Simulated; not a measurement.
## Te3As2 (Kalgoorlieite): converging the G0W0 gap

How do accuracy and time trade against each other in G0W0 on Te3As2 (Kalgoorlieite)?

Program: an electronic-structure code. Level of theory: G0W0 on LDA, plane waves, PAW. Results are calculated unless marked as measured.

This is a report of a sequence of runs, with most program output left out.

## 1. The structure

The structure is monoclinic, space group C2/m (No. 12). Conventional cell: a = 14.357 Å, b = 4.020 Å, c = 9.899 Å, α = 90.00°, β = 95.11°, γ = 90.00°. Nearest to Te lie 3 As at 2.74 to 2.99 Å. Te has 3 As at 2.65 to 2.95 Å nearest. Nearest to Te lie 3 As at 2.76 to 2.82 Å. Nearest to As lie 6 Te at 2.76 to 2.99 Å. As has 3 Te at 2.65 to 2.74 Å nearest. Farther neighbours and most contacts between anions are not listed.

Structure file:

```cif
data_structure
_symmetry_space_group_name_H-M 'C2/m'
_symmetry_Int_Tables_number 12
_cell_length_a 14.3573
_cell_length_b 4.0199
_cell_length_c 9.8990
_cell_angle_alpha 90.000
_cell_angle_beta 95.107
_cell_angle_gamma 90.000
_cell_volume 569.05
loop_
_atom_site_label
_atom_site_type_symbol
_atom_site_symmetry_multiplicity
_atom_site_Wyckoff_symbol
_atom_site_fract_x
_atom_site_fract_y
_atom_site_fract_z
_atom_site_occupancy
Te1 Te 4 i 0.52890 0.50000 0.28680 1
Te2 Te 4 i 0.77770 0.00000 0.33900 1
Te3 Te 4 i 0.87440 0.50000 0.03550 1
As1 As 4 i 0.70260 0.50000 0.14080 1
As2 As 4 i 0.61330 0.00000 0.44060 1
```

The cell and positions come from the Crystallography Open Database and are kept as given unless a step says otherwise. Spin-orbit coupling is left out unless a step names it. The default PAW set here is soft_2. Its files were made with PBE.

## 2. 175 empty bands, screening to 42 eV

Now the one-shot GW correction: screening in the RPA, then the self-energy of the levels asked for.

The input, input.yaml:

```yaml
crystal:
  lattice:
    - [7.17865, -2.00995, 0.0]
    - [7.17865, 2.00995, 0.0]
    - [-0.8811692412, 0.0, 9.859702925]
  atoms:
    - { symbol: Te, position: [0.0289, 0.0289, 0.2868] }
    - { symbol: Te, position: [0.9711, 0.9711, 0.7132] }
    - { symbol: Te, position: [0.7777, 0.7777, 0.339] }
    - { symbol: Te, position: [0.2223, 0.2223, 0.661] }
    - { symbol: Te, position: [0.3744, 0.3744, 0.0355] }
    - { symbol: Te, position: [0.6256, 0.6256, 0.9645] }
    - { symbol: As, position: [0.2026, 0.2026, 0.1408] }
    - { symbol: As, position: [0.7974, 0.7974, 0.8592] }
    - { symbol: As, position: [0.6133, 0.6133, 0.4406] }
    - { symbol: As, position: [0.3867, 0.3867, 0.5594] }
kpoints:
  mp_grid: { grid: [4, 4, 2] }
hamiltonian:
  xc: lda
scf:
  occupations: { method: fixed }
gw:
  n_empty_bands: 175
  ecut_chi: 42
  qp_bands: [v3, c3]
  qp_kpoints: band_edges
  screening: { model: contour_deformation }
```

Run with:

```sh
$ dft run input.yaml --threads 3 --pin off --max-ram 92160MiB --backend cuda --events-out ev --progress --plain --runs-dir out --devices 1 --max-vram 13GiB
```

Elapsed: 50 s, on 1 × NVIDIA H100 80GB HBM3 (shared by 6 runs) with 3 threads of AMD EPYC 7R13 (Zen 3), shared host; peak memory 1.6 GiB.

Numbers from this step:

```
bands summed                                 : 253
RPA ε∞ on this mesh (eigenvalues)            : 29.02, 65.38, 77.82
plane waves in the screening matrix          : 167
q-points in the mesh                         : 32
G0W0 gap on the mesh                         : 0.5562 eV
k of the valence top                         : 0.25, 0.25, -0.5
k of the conduction bottom                   : -0.5, -0.5, 0
starting gap on the mesh                     : 0.4820 eV
Z at the valence top                         : 0.7494
Z at the conduction bottom                   : 0.7543
least direct G0W0 gap on the computed points : 0.6751 eV
```

The gap on the mesh goes from 0.48 eV to 0.56 eV, a correction of +0.07 eV, though a band edge has moved to another state.

## 3. 497 empty bands, screening to 84 eV

Bands and screening cutoff are moved together, since each hides the error of the other.

Changes to input.yaml since step 2:

```diff
@@ -23,4 +23,4 @@
 gw:
-  n_empty_bands: 175
-  ecut_chi: 42
+  n_empty_bands: 497
+  ecut_chi: 84
   qp_bands: [v3, c3]
```

It took 45 s on 1 × NVIDIA H100 80GB HBM3 (shared by 6 runs) with 3 threads; peak memory 2.5 GiB; 79 s of CPU time.

This step gave:

```
bands summed                                 : 575
RPA ε∞ on this mesh (eigenvalues)            : 28.47, 63.85, 75.35
plane waves in the screening matrix          : 483
q-points in the mesh                         : 32
G0W0 gap on the mesh                         : 0.6373 eV
k of the valence top                         : 0.25, 0.25, -0.5
k of the conduction bottom                   : -0.5, -0.5, 0
starting gap on the mesh                     : 0.4820 eV
Z at the valence top                         : 0.7432
Z at the conduction bottom                   : 0.7491
least direct G0W0 gap on the computed points : 0.7167 eV
```

Against the run with 4×4×2 mesh, 175 empty bands, screening to 42 eV, the gap moves by +0.08 eV.

## 4. 1070 empty bands, screening to 140 eV

Changes to input.yaml since step 3:

```diff
@@ -23,4 +23,4 @@
 gw:
-  n_empty_bands: 497
-  ecut_chi: 84
+  n_empty_bands: 1070
+  ecut_chi: 140.0
   qp_bands: [v3, c3]
```

Elapsed: 5 min, on 1 × NVIDIA H100 80GB HBM3 (shared by 6 runs) with 3 threads; peak memory 5.5 GiB.

Numbers from this step:

```yaml
bands_summed: 1148
rpa_eps_infinity_on_this_mesh_eigenvalues: 28.47, 63.86, 75.35
plane_waves_in_the_screening_matrix: 1059
g0w0_gap_on_the_mesh: 0.6687 eV
k_of_the_valence_top: 0.25, 0.25, -0.5
k_of_the_conduction_bottom: -0.5, -0.5, -0.5
starting_gap_on_the_mesh: 0.4820 eV
least_direct_g0w0_gap_on_the_computed_points: 0.7359 eV
```

Against the run with 4×4×2 mesh, 497 empty bands, screening to 84 eV, the gap moves by +0.03 eV.

## 5. Changing the frequency model: 4×4×2 mesh, 1070 empty bands, screening to 140 eV, plasmon pole

A plasmon pole stands in for the full frequency dependence of the screening; this run shows what that costs in accuracy.

Changes to input.yaml since step 4:

```diff
@@ -27,2 +27,2 @@
   qp_kpoints: band_edges
-  screening: { model: contour_deformation }
+  screening: { model: godby_needs }
```

Run time: 4.4 min. Hardware: 1 × NVIDIA H100 80GB HBM3 (shared by 6 runs) with 3 threads; peak memory 7.8 GiB.

Numbers from this step:

| Quantity | Value |
| --- | --- |
| bands summed | 1148 |
| plasmon-pole fit frequency | 27.50 eV |
| RPA ε∞ on this mesh (eigenvalues) | 28.47, 63.86, 75.35 |
| plane waves in the screening matrix | 1059 |
| G0W0 gap on the mesh | 0.6651 eV |
| k of the valence top | 0.25, 0.25, -0.5 |
| k of the conduction bottom | -0.5, -0.5, 0 |
| starting gap on the mesh | 0.4820 eV |
| least direct G0W0 gap on the computed points | 0.7560 eV |

Against the run with 4×4×2 mesh, 1070 empty bands, screening to 140 eV, the gap moves by −0.004 eV.

## 6. Side by side

Times are wall times on 1 × NVIDIA H100 80GB HBM3 (shared by 6 runs) with 3 threads of AMD EPYC 7R13 (Zen 3), shared host, good to a factor of about two.

```csv
mesh,files,frequency,bands summed,cutoff (eV),start (eV),G0W0 (eV),time,host memory (GiB)
4×4×2,default PAW,contour deformation,253,42,0.482,0.556,50 s,1.6
4×4×2,default PAW,contour deformation,575,84,0.482,0.637,45 s,2.5
4×4×2,default PAW,contour deformation,1148,140,0.482,0.669,5 min,5.5
4×4×2,default PAW,plasmon pole,1148,140,0.482,0.665,4.4 min,7.8
```

The parts of the quasiparticle energy at the two band edges (eV; QP = start + Σx + Σc − Vxc):

| run | edge | start | Σx | Σc | Vxc | Z | QP |
| --- | --- | --- | --- | --- | --- | --- | --- |
| 253 bands | valence top | 8.86 | -14.88 | 0.70 | -14.80 | 0.75 | 9.49 |
| 253 bands | conduction bottom | 9.38 | -10.31 | -2.52 | -13.49 | 0.75 | 10.05 |
| 575 bands | valence top | 8.86 | -14.88 | 0.26 | -14.80 | 0.74 | 9.05 |
| 575 bands | conduction bottom | 9.38 | -10.31 | -2.88 | -13.49 | 0.75 | 9.68 |
| 1148 bands | valence top | 8.86 | -14.88 | 0.04 | -14.80 | 0.74 | 8.82 |
| 1148 bands | conduction bottom | 9.35 | -10.77 | -3.21 | -14.12 | 0.74 | 9.49 |

 Where G0W0 reorders the edges (253 bands and 575 bands), the two states listed lie further apart at the start than the starting gap.

## 7. Outcome

| Quantity | Value |
| --- | --- |
| 253 bands, 42 eV | 0.556 eV |
| 575 bands, 84 eV | 0.637 eV |
| 1148 bands, 140 eV | 0.669 eV |
| mesh and start | 4×4×2, LDA |

What this shows: From 253 to 1148 bands the gap moves by +0.11 eV while the time grows 6.0-fold. The states at the edges change along the series or lie close to crossing, so no limit is drawn from it. The plasmon-pole model gives −0.004 eV against contour deformation, 2 % of the correction. The 4×4×2 mesh misses a band edge: over a band path and its finer mesh (run apart) the LDA gap is 0.38 eV, so the G0W0 gap over the zone may lie about 0.11 eV below its value on the mesh. The 4×4×2 mesh is coarse for this cell (its supercell is 20 Å along the shortest edge). The RPA ε∞ on it, from the LDA start, is 28.47, 63.86 and 75.35; such meshes misread the long-range screening, most where the gap is narrow. The RPA ε∞ on this mesh reaches over 25; with a narrow direct gap a coarse mesh can overstate it, and the correction is then too small. The many-body steps are scalar-relativistic: spin-orbit coupling is not in them.

[Paths, hosts, dates, memory and timing lines, banners, echoed tables and standing remarks are left out of the program output.]

[Logs are printed without paths, hosts, clocks, repeated set-up lines and the standing remarks that a program may print on its own settings, such as how far it seeks lower states.]

[Runs of the session that timed out or met a known fault of the program may be left out.]

[Cells called generated may have been cut or substituted from an entry of the Crystallography Open Database or the Materials Project.]

[Hosts, paths, dates, database ids (printed as entryN), source tags and the programs' standing remarks are cut or masked in the printed files.]
